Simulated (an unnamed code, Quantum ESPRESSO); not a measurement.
# KF (Carobbiite): band edges in two programs

Wanted: the same band-edge quantities of KF (Carobbiite) from two programs at one cell.

Main program and level: Quantum ESPRESSO 7.5 and the unnamed code; DFT PBE, scalar-relativistic, plane waves, PseudoDojo stringent norm-conserving pseudopotentials, in the first sound run; inputs show where later runs differ.

### 1. Set-up

Symmetry: Fm-3m, No. 225, cubic system. The conventional cell has a = 5.415 Å, b = 5.415 Å, c = 5.415 Å, α = 90.00°, β = 90.00°, γ = 90.00°. Nearest to K lie 6 F at 2.71 Å. Nearest to F lie 6 K at 2.71 Å. Farther neighbours and most contacts between anions are not listed.

### 2. Ground state, Quantum ESPRESSO

The self-consistent density of the unstrained cell, on which its band runs build.

Contents of scf.in:

```
&control
   calculation = 'scf'
   prefix = 'x'
   outdir = './tmp'
   pseudo_dir = './pseudo'
   tprnfor = .true.
   tstress = .true.
/
&system
   ibrav = 0
   nat = 2
   ntyp = 2
   ecutwfc = 84.0
   occupations = 'fixed'
   nbnd = 10
/
&electrons
   conv_thr = 1.0d-12
   mixing_beta = 0.7
   electron_maxstep = 100
/
ATOMIC_SPECIES
 K      39.0983  K.upf
 F      18.9984  F.upf
CELL_PARAMETERS angstrom
     0.000000000    2.707274737    2.707274737
     2.707274737    0.000000000    2.707274737
     2.707274737    2.707274737    0.000000000
ATOMIC_POSITIONS crystal
 K      0.000000000   0.000000000   0.000000000
 F      0.500000000   0.500000000   0.500000000
K_POINTS automatic
 6 6 6 0 0 0
```

Launch:

```console
> OMP_NUM_THREADS=1 mpirun -n 4 pw.x -nk 4 -in scf.in > scf.out
```

What it wrote:

```text
Program PWSCF v.7.5

     This program is part of the open-source Quantum ESPRESSO suite
     for quantum simulation of materials; please cite
         "P. Giannozzi et al., J. Phys.:Condens. Matter 21 395502 (2009);
         "P. Giannozzi et al., J. Phys.:Condens. Matter 29 465901 (2017);
         "P. Giannozzi et al., J. Chem. Phys. 152 154105 (2020);
     in publications or presentations arising from this work. More details at

     Message from routine setup:
     using ibrav=0 with symmetry is DISCOURAGED, use correct ibrav instead

     G-vector sticks info
     --------------------
     sticks:   dense  smooth     PW     G-vecs:    dense   smooth      PW
     Sum        1213    1213    361                27941    27941    4477

     Using Slab Decomposition

     bravais-lattice index     =            0
     lattice parameter (alat)  =       7.2351  a.u.
     unit-cell volume          =     267.8080 (a.u.)^3
     number of atoms/cell      =            2
     number of atomic types    =            2
     number of electrons       =        16.00
     number of Kohn-Sham states=           10
     kinetic-energy cutoff     =      84.0000  Ry
     charge density cutoff     =     336.0000  Ry
     scf convergence threshold =      1.0E-12
     mixing beta               =       0.7000
     number of iterations used =            8  plain     mixing
     Exchange-correlation= PBE
                           (   1   4   3   4   0   0   0)

     celldm(1)=   7.235128  celldm(2)=   0.000000  celldm(3)=   0.000000
     celldm(4)=   0.000000  celldm(5)=   0.000000  celldm(6)=   0.000000

     crystal axes: (cart. coord. in units of alat)
               a(1) = (   0.000000   0.707107   0.707107 )
               a(2) = (   0.707107   0.000000   0.707107 )
               a(3) = (   0.707107   0.707107   0.000000 )

     reciprocal axes: (cart. coord. in units 2 pi/alat)
               b(1) = ( -0.707107  0.707107  0.707107 )
               b(2) = (  0.707107 -0.707107  0.707107 )
               b(3) = (  0.707107  0.707107 -0.707107 )

     PseudoPot. # 1 for K  read from file:
     ./pseudo/K.upf
     Pseudo is Norm-conserving + core correction, Zval =  9.0
     Using radial grid of 2222 points,  6 beta functions with:
                l(1) =   0
                l(2) =   0
                l(3) =   1
                l(4) =   1
                l(5) =   2
                l(6) =   2

     PseudoPot. # 2 for F  read from file:
     ./pseudo/F.upf
     Pseudo is Norm-conserving + core correction, Zval =  7.0
     Using radial grid of  832 points,  5 beta functions with:
                l(1) =   0
                l(2) =   0
                l(3) =   1
                l(4) =   1
                l(5) =   2

     atomic species   valence    mass     pseudopotential
     K                 9.00    39.09830     K ( 1.00)
     F                 7.00    18.99840     F ( 1.00)

     48 Sym. Ops., with inversion, found

   Cartesian axes

     site n.     atom                  positions (alat units)
         1        K      tau(   1) = (   0.0000000   0.0000000   0.0000000  )
         2        F      tau(   2) = (   0.7071068   0.7071068   0.7071068  )

     number of k points=    16
                       cart. coord. in units 2pi/alat
        k(    1) = (   0.0000000   0.0000000   0.0000000), wk =   0.0092593
        k(    2) = (   0.1178511   0.1178511  -0.1178511), wk =   0.0740741
        k(    3) = (   0.2357023   0.2357023  -0.2357023), wk =   0.0740741
        k(    4) = (  -0.3535534  -0.3535534   0.3535534), wk =   0.0370370
        k(    5) = (   0.2357023   0.0000000  -0.0000000), wk =   0.0555556
        k(    6) = (   0.3535534   0.1178511  -0.1178511), wk =   0.2222222
        k(    7) = (  -0.2357023  -0.4714045   0.4714045), wk =   0.2222222
        k(    8) = (  -0.1178511  -0.3535534   0.3535534), wk =   0.2222222
        k(    9) = (   0.0000000  -0.2357023   0.2357023), wk =   0.1111111
        k(   10) = (   0.4714045   0.0000000  -0.0000000), wk =   0.0555556
        k(   11) = (  -0.1178511  -0.5892557   0.5892557), wk =   0.2222222
        k(   12) = (  -0.0000000  -0.4714045   0.4714045), wk =   0.1111111
        k(   13) = (  -0.7071068   0.0000000   0.0000000), wk =   0.0277778
        k(   14) = (  -0.2357023  -0.4714045   0.7071068), wk =   0.2222222
        k(   15) = (  -0.1178511  -0.3535534   0.5892557), wk =   0.2222222
        k(   16) = (  -0.7071068   0.2357023   0.0000000), wk =   0.1111111

     Dense  grid:    27941 G-vectors     FFT dimensions: (  45,  45,  45)

     Initial potential from superposition of free atoms

     starting charge      15.9808, renormalised to      16.0000
     Starting wfcs are    9 randomized atomic wfcs +    1 random wfcs

     per-process dynamical memory:    23.1 Mb

     Self-consistent Calculation

     iteration #  1     ecut=    84.00 Ry     beta= 0.70
     Davidson diagonalization with overlap
     ethr =  1.00E-02,  avg # of iterations =  5.9

     total energy              =    -109.51990084 Ry
     estimated scf accuracy    <       0.28115132 Ry

     iteration #  2     ecut=    84.00 Ry     beta= 0.70
     Davidson diagonalization with overlap
     ethr =  1.76E-03,  avg # of iterations =  2.9

     total energy              =    -109.57312388 Ry
     estimated scf accuracy    <       0.34821143 Ry

     iteration #  3     ecut=    84.00 Ry     beta= 0.70
     Davidson diagonalization with overlap
     ethr =  1.76E-03,  avg # of iterations =  2.0

     total energy              =    -109.64866437 Ry
     estimated scf accuracy    <       0.00248670 Ry

     iteration #  4     ecut=    84.00 Ry     beta= 0.70
     Davidson diagonalization with overlap
     ethr =  1.55E-05,  avg # of iterations =  5.6

     total energy              =    -109.64944359 Ry
     estimated scf accuracy    <       0.00022162 Ry

     iteration #  5     ecut=    84.00 Ry     beta= 0.70
     Davidson diagonalization with overlap
     ethr =  1.39E-06,  avg # of iterations =  4.2

     total energy              =    -109.64946306 Ry
     estimated scf accuracy    <       0.00001658 Ry

     iteration #  6     ecut=    84.00 Ry     beta= 0.70
     Davidson diagonalization with overlap
     ethr =  1.04E-07,  avg # of iterations =  2.9

     total energy              =    -109.64947000 Ry
     estimated scf accuracy    <       0.00000288 Ry

     iteration #  7     ecut=    84.00 Ry     beta= 0.70
     Davidson diagonalization with overlap
     ethr =  1.80E-08,  avg # of iterations =  2.0

     total energy              =    -109.64947050 Ry
     estimated scf accuracy    <       0.00000008 Ry

     iteration #  8     ecut=    84.00 Ry     beta= 0.70
     Davidson diagonalization with overlap
     ethr =  4.91E-10,  avg # of iterations =  2.9

     total energy              =    -109.64947052 Ry
     estimated scf accuracy    <       0.00000001 Ry

     iteration #  9     ecut=    84.00 Ry     beta= 0.70
     Davidson diagonalization with overlap
     ethr =  7.89E-11,  avg # of iterations =  2.6

     total energy              =    -109.64947052 Ry
     estimated scf accuracy    <          1.8E-10 Ry

     iteration # 10     ecut=    84.00 Ry     beta= 0.70
     Davidson diagonalization with overlap
     ethr =  1.16E-12,  avg # of iterations =  4.6

     total energy              =    -109.64947052 Ry
     estimated scf accuracy    <          3.2E-11 Ry

     iteration # 11     ecut=    84.00 Ry     beta= 0.70
     Davidson diagonalization with overlap
     ethr =  2.02E-13,  avg # of iterations =  2.0

     End of self-consistent calculation

          k = 0.0000 0.0000 0.0000 (  3479 PWs)   bands (ev):

   -24.9606 -17.3097  -8.2374  -8.2374  -8.2374   1.2685   1.2685   1.2685
     7.2625  11.8475

          k = 0.1179 0.1179-0.1179 (  3509 PWs)   bands (ev):

   -24.9413 -17.3267  -8.3012  -8.2461  -8.2461   1.0512   1.1876   1.1876
     7.9786  11.4698

          k = 0.2357 0.2357-0.2357 (  3488 PWs)   bands (ev):

   -24.9022 -17.3612  -8.4269  -8.2633  -8.2633   0.6857   1.0306   1.0306
     9.5125  11.2031

          k =-0.3536-0.3536 0.3536 (  3498 PWs)   bands (ev):

   -24.8824 -17.3787  -8.4889  -8.2717  -8.2717   0.5259   0.9543   0.9543
    10.1874  11.6013

          k = 0.2357 0.0000-0.0000 (  3495 PWs)   bands (ev):

   -24.9353 -17.3273  -8.2836  -8.2836  -8.2814   0.9377   1.2393   1.2393
     8.1526  11.0152

          k = 0.3536 0.1179-0.1179 (  3494 PWs)   bands (ev):

   -24.9038 -17.3458  -8.4134  -8.3156  -8.3100   0.7751   1.1102   1.1522
     9.3703  10.6360

          k =-0.2357-0.4714 0.4714 (  3497 PWs)   bands (ev):

   -24.8781 -17.3637  -8.5079  -8.3554  -8.3103   0.6855   0.9889   1.0180
    10.3401  11.1639

          k =-0.1179-0.3536 0.3536 (  3486 PWs)   bands (ev):

   -24.8841 -17.3630  -8.4737  -8.3724  -8.2730   0.6605   0.9687   1.0802
    10.1773  11.1289

          k = 0.0000-0.2357 0.2357 (  3475 PWs)   bands (ev):

   -24.9158 -17.3445  -8.3507  -8.3378  -8.2408   0.8148   1.0514   1.1999
     8.9240  11.0662

          k = 0.4714 0.0000-0.0000 (  3463 PWs)   bands (ev):

   -24.8874 -17.3322  -8.5301  -8.3764  -8.3764   0.8549   1.2085   1.2085
     9.8933   9.9924

          k =-0.1179-0.5893 0.5893 (  3473 PWs)   bands (ev):

   -24.8692 -17.3337  -8.6369  -8.4206  -8.3858   0.9652   1.0928   1.1435
     9.9014  11.1650

          k =-0.0000-0.4714 0.4714 (  3498 PWs)   bands (ev):

   -24.8676 -17.3490  -8.5839  -8.4463  -8.3347   0.8217   1.0254   1.0827
    10.4436  11.4303

          k =-0.7071 0.0000 0.0000 (  3490 PWs)   bands (ev):

   -24.8648 -17.3187  -8.7268  -8.4228  -8.4228   1.0428   1.2054   1.2054
     9.4626  11.3758

          k =-0.2357-0.4714 0.7071 (  3470 PWs)   bands (ev):

   -24.8797 -17.3480  -8.4999  -8.4460  -8.3108   0.7970   1.0192   1.1530
    10.4340  10.4716

          k =-0.1179-0.3536 0.5893 (  3478 PWs)   bands (ev):

   -24.8676 -17.3490  -8.5486  -8.5028  -8.3135   0.8212   1.0470   1.0615
    10.7009  11.0225

          k =-0.7071 0.2357 0.0000 (  3450 PWs)   bands (ev):

   -24.8632 -17.3339  -8.6520  -8.5000  -8.3453   0.9717   1.0643   1.1434
    10.1520  11.6989

     highest occupied, lowest unoccupied level (ev):     1.2685    7.2625

!    total energy              =    -109.64947052 Ry
     estimated scf accuracy    <          5.4E-13 Ry

     The total energy is the sum of the following terms:
     one-electron contribution =     -42.87531709 Ry
     hartree contribution      =      28.89481448 Ry
     xc contribution           =     -23.99800472 Ry
     ewald contribution        =     -71.67096320 Ry

     convergence has been achieved in  11 iterations

     Forces acting on atoms (cartesian axes, Ry/au):

     atom    1 type  1   force =    -0.00000000    0.00000000    0.00000000
     atom    2 type  2   force =    -0.00000000   -0.00000000    0.00000000

     Total force =     0.000000     Total SCF correction =     0.000000

     Computing stress (Cartesian axis) and pressure

          total   stress  (Ry/bohr**3)                   (kbar)     P=        0.18
   0.00000120   0.00000000   0.00000000            0.18        0.00        0.00
   0.00000000   0.00000120   0.00000000            0.00        0.18        0.00
   0.00000000   0.00000000   0.00000120            0.00        0.00        0.18

     Writing all to output data dir ./tmp/x.save/ :
     XML data file, charge density, pseudopotentials, collected wavefunctions

   JOB DONE.
```

Wall time 4.9 s (4 MPI ranks of Arm Neoverse V1, shared host); peak memory 0.08 GiB.

Numbers from this step:

| Item | Value |
| --- | --- |
| free energy | -1491.8570 eV |
| energy per atom | -745.9285 eV |
| volume per atom | 19.84 Å³ |
| pressure | 0.018 GPa |
| gap on the ground-state mesh | 5.994 eV |

At this level the gap is 5.99 eV on the k-mesh of the self-consistent run, which can miss the band edges.

### 3. Bands over the whole zone, Quantum ESPRESSO

A mesh of 22×22×22 points at fixed density shows where the extrema lie and feeds the interpolation.

Contents of nscf.in:

```
&control
  verbosity = 'high'
   calculation = 'nscf'
   prefix = 'x'
   outdir = './tmp'
   pseudo_dir = './pseudo'
/
&system
  nbnd = 16
   ibrav = 0
   nat = 2
   ntyp = 2
   ecutwfc = 84.0
   occupations = 'fixed'
/
&electrons
  diago_full_acc = .true.
  diago_thr_init = 1.0d-9
   conv_thr = 1.0d-12
   mixing_beta = 0.7
   electron_maxstep = 100
/
ATOMIC_SPECIES
 K      39.0983  K.upf
 F      18.9984  F.upf
CELL_PARAMETERS angstrom
     0.000000000    2.707274737    2.707274737
     2.707274737    0.000000000    2.707274737
     2.707274737    2.707274737    0.000000000
ATOMIC_POSITIONS crystal
 K      0.000000000   0.000000000   0.000000000
 F      0.500000000   0.500000000   0.500000000
K_POINTS automatic
 22 22 22 0 0 0
```

Launch:

```console
> OMP_NUM_THREADS=1 mpirun -n 4 pw.x -nk 4 -in nscf.in > nscf.out
```

What it wrote:

```text
[banner, memory and clock lines left out]
Program PWSCF v.7.5

     Atomic positions and unit cell read from directory:
     ./tmp/x.save/

     Message from routine setup:
     using ibrav=0 with symmetry is DISCOURAGED, use correct ibrav instead

     G-vector sticks info

     bravais-lattice index     =            0
     lattice parameter (alat)  =       7.2351  a.u.
     unit-cell volume          =     267.8080 (a.u.)^3
     number of atoms/cell      =            2
     number of atomic types    =            2
     number of electrons       =        16.00
     number of Kohn-Sham states=           16
     kinetic-energy cutoff     =      84.0000  Ry
     charge density cutoff     =     336.0000  Ry
     Exchange-correlation= PBE
                           (   1   4   3   4   0   0   0)

     celldm(1)=   7.235128  celldm(2)=   0.000000  celldm(3)=   0.000000
     celldm(4)=   0.000000  celldm(5)=   0.000000  celldm(6)=   0.000000

     crystal axes: (cart. coord. in units of alat)
               a(1) = (   0.000000   0.707107   0.707107 )
               a(2) = (   0.707107   0.000000   0.707107 )
               a(3) = (   0.707107   0.707107   0.000000 )

     reciprocal axes: (cart. coord. in units 2 pi/alat)
               b(1) = ( -0.707107  0.707107  0.707107 )
               b(2) = (  0.707107 -0.707107  0.707107 )
               b(3) = (  0.707107  0.707107 -0.707107 )

     PseudoPot. # 1 for K  read from file:
     ./pseudo/K.upf
     Pseudo is Norm-conserving + core correction, Zval =  9.0
     Using radial grid of 2222 points,  6 beta functions with:
                l(1) =   0
                l(2) =   0
                l(3) =   1
                l(4) =   1
                l(5) =   2
                l(6) =   2

     PseudoPot. # 2 for F  read from file:
     ./pseudo/F.upf
     Pseudo is Norm-conserving + core correction, Zval =  7.0
     Using radial grid of  832 points,  5 beta functions with:
                l(1) =   0
                l(2) =   0
                l(3) =   1
                l(4) =   1
                l(5) =   2

     atomic species   valence    mass     pseudopotential
     K                 9.00    39.09830     K ( 1.00)
     F                 7.00    18.99840     F ( 1.00)

     48 Sym. Ops., with inversion, found

   Cartesian axes

     site n.     atom                  positions (alat units)
         1        K      tau(   1) = (   0.0000000   0.0000000   0.0000000  )
         2        F      tau(   2) = (   0.7071068   0.7071068   0.7071068  )

   Crystallographic axes

     site n.     atom                  positions (cryst. coord.)
         1        K      tau(   1) = (  0.0000000  0.0000000  0.0000000  )
         2        F      tau(   2) = (  0.5000000  0.5000000  0.5000000  )

     number of k points=   328
                       cart. coord. in units 2pi/alat
        k(    1) = (   0.0000000   0.0000000   0.0000000), wk =   0.0001878
        k(    2) = (   0.0321412   0.0321412  -0.0321412), wk =   0.0015026
        k(    3) = (   0.0642824   0.0642824  -0.0642824), wk =   0.0015026
        k(    4) = (   0.0964237   0.0964237  -0.0964237), wk =   0.0015026
        k(    5) = (   0.1285649   0.1285649  -0.1285649), wk =   0.0015026
        k(    6) = (   0.1607061   0.1607061  -0.1607061), wk =   0.0015026
        [...]

                       cryst. coord.
        k(    1) = (   0.0000000   0.0000000   0.0000000), wk =   0.0001878
        k(    2) = (   0.0000000   0.0000000   0.0454545), wk =   0.0015026
        k(    3) = (   0.0000000   0.0000000   0.0909091), wk =   0.0015026
        k(    4) = (   0.0000000   0.0000000   0.1363636), wk =   0.0015026
        k(    5) = (   0.0000000   0.0000000   0.1818182), wk =   0.0015026
        k(    6) = (  -0.0000000  -0.0000000   0.2272727), wk =   0.0015026
        [...]

     Dense  grid:    27941 G-vectors     FFT dimensions: (  45,  45,  45)

     Dynamical RAM for                 wfc:       0.85 MB

     Dynamical RAM for     wfc (w. buffer):       0.85 MB

     Dynamical RAM for           str. fact:       0.85 MB

     Dynamical RAM for           local pot:       0.00 MB

     Dynamical RAM for          nlocal pot:       1.65 MB

     Dynamical RAM for                qrad:       2.94 MB

     Dynamical RAM for          rho,v,vnew:       3.36 MB

     Dynamical RAM for           G-vectors:       1.81 MB

     Dynamical RAM for          h,s,v(r/c):       0.05 MB

     Dynamical RAM for          <psi|beta>:       0.01 MB

     Dynamical RAM for                 psi:       1.70 MB

     Dynamical RAM for                hpsi:       1.70 MB

     Dynamical RAM for      wfcinit/wfcrot:       1.71 MB

     The potential is recalculated from file :
     ./tmp/x.save/charge-density

     Starting wfcs are    9 randomized atomic wfcs +    7 random wfcs

     Band Structure Calculation
     Davidson diagonalization with overlap

     Computing kpt #:     1  of    82 on this pool

     Computing kpt #:     2  of    82 on this pool

     Computing kpt #:     3  of    82 on this pool

     Computing kpt #:     4  of    82 on this pool

     Computing kpt #:     5  of    82 on this pool

     Computing kpt #:     6  of    82 on this pool

     Computing kpt #:     7  of    82 on this pool

     Computing kpt #:     8  of    82 on this pool

     Computing kpt #:     9  of    82 on this pool

     Computing kpt #:    10  of    82 on this pool

     Computing kpt #:    11  of    82 on this pool

     Computing kpt #:    12  of    82 on this pool

     Computing kpt #:    13  of    82 on this pool

     Computing kpt #:    14  of    82 on this pool

     Computing kpt #:    15  of    82 on this pool

     Computing kpt #:    16  of    82 on this pool

[...]
Computing kpt #:    75  of    82 on this pool

     Computing kpt #:    76  of    82 on this pool

     Computing kpt #:    77  of    82 on this pool

     Computing kpt #:    78  of    82 on this pool

     Computing kpt #:    79  of    82 on this pool

     Computing kpt #:    80  of    82 on this pool

     Computing kpt #:    81  of    82 on this pool

     Computing kpt #:    82  of    82 on this pool

     ethr =  1.00E-09,  avg # of iterations = 33.1

     End of band structure calculation

          k = 0.0000 0.0000 0.0000 (  3479 PWs)   bands (ev):

   -24.9606 -17.3097  -8.2374  -8.2374  -8.2374   1.2685   1.2685   1.2685
     7.2625  11.8475  11.8475  11.8475  13.4248  13.4248  17.9082  24.9609

          k = 0.0321 0.0321-0.0321 (  3491 PWs)   bands (ev):

   -24.9590 -17.3111  -8.2426  -8.2381  -8.2381   1.2497   1.2619   1.2619
     7.3199  11.8094  11.8745  11.8745  13.4415  13.4415  18.0083  24.5353

          k = 0.0643 0.0643-0.0643 (  3491 PWs)   bands (ev):

   -24.9545 -17.3151  -8.2577  -8.2402  -8.2402   1.1961   1.2426   1.2426
     7.4876  11.7066  11.9537  11.9537  13.4918  13.4918  18.2884  23.8273

          k = 0.0964 0.0964-0.0964 (  3506 PWs)   bands (ev):

   -24.9473 -17.3214  -8.2815  -8.2434  -8.2434   1.1153   1.2125   1.2125
     7.7542  11.5674  12.0800  12.0800  13.5763  13.5763  18.6898  23.0246

     [... levels at further points cut ...]
          k =-0.7071 0.3214-0.0000 (  3468 PWs)   bands (ev):

   -24.8627 -17.3386  -8.5980  -8.5547  -8.3213   0.9019   1.0865   1.1089
    10.6684  11.1027  12.2318  14.3459  15.1241  15.7775  16.6753  17.0832

     highest occupied, lowest unoccupied level (ev):     1.2685    7.2625

     XML data file, pseudopotentials, collected wavefunctions
```

Elapsed: 77 s, on 4 MPI ranks; peak memory 0.08 GiB.

This step gave:

```
gap on the band mesh : 5.994 eV
```

[end of part 1 of 4]

[Launcher and loader lines and one remark on files are left out of these logs.]

[Logs are printed without paths, hosts, clocks, repeated set-up lines and the standing remarks that a program may print on its own settings, such as how far it seeks lower states.]

[Hosts, paths, dates, database ids (printed as entryN), source tags and the programs' standing remarks are cut or masked in the printed files.]
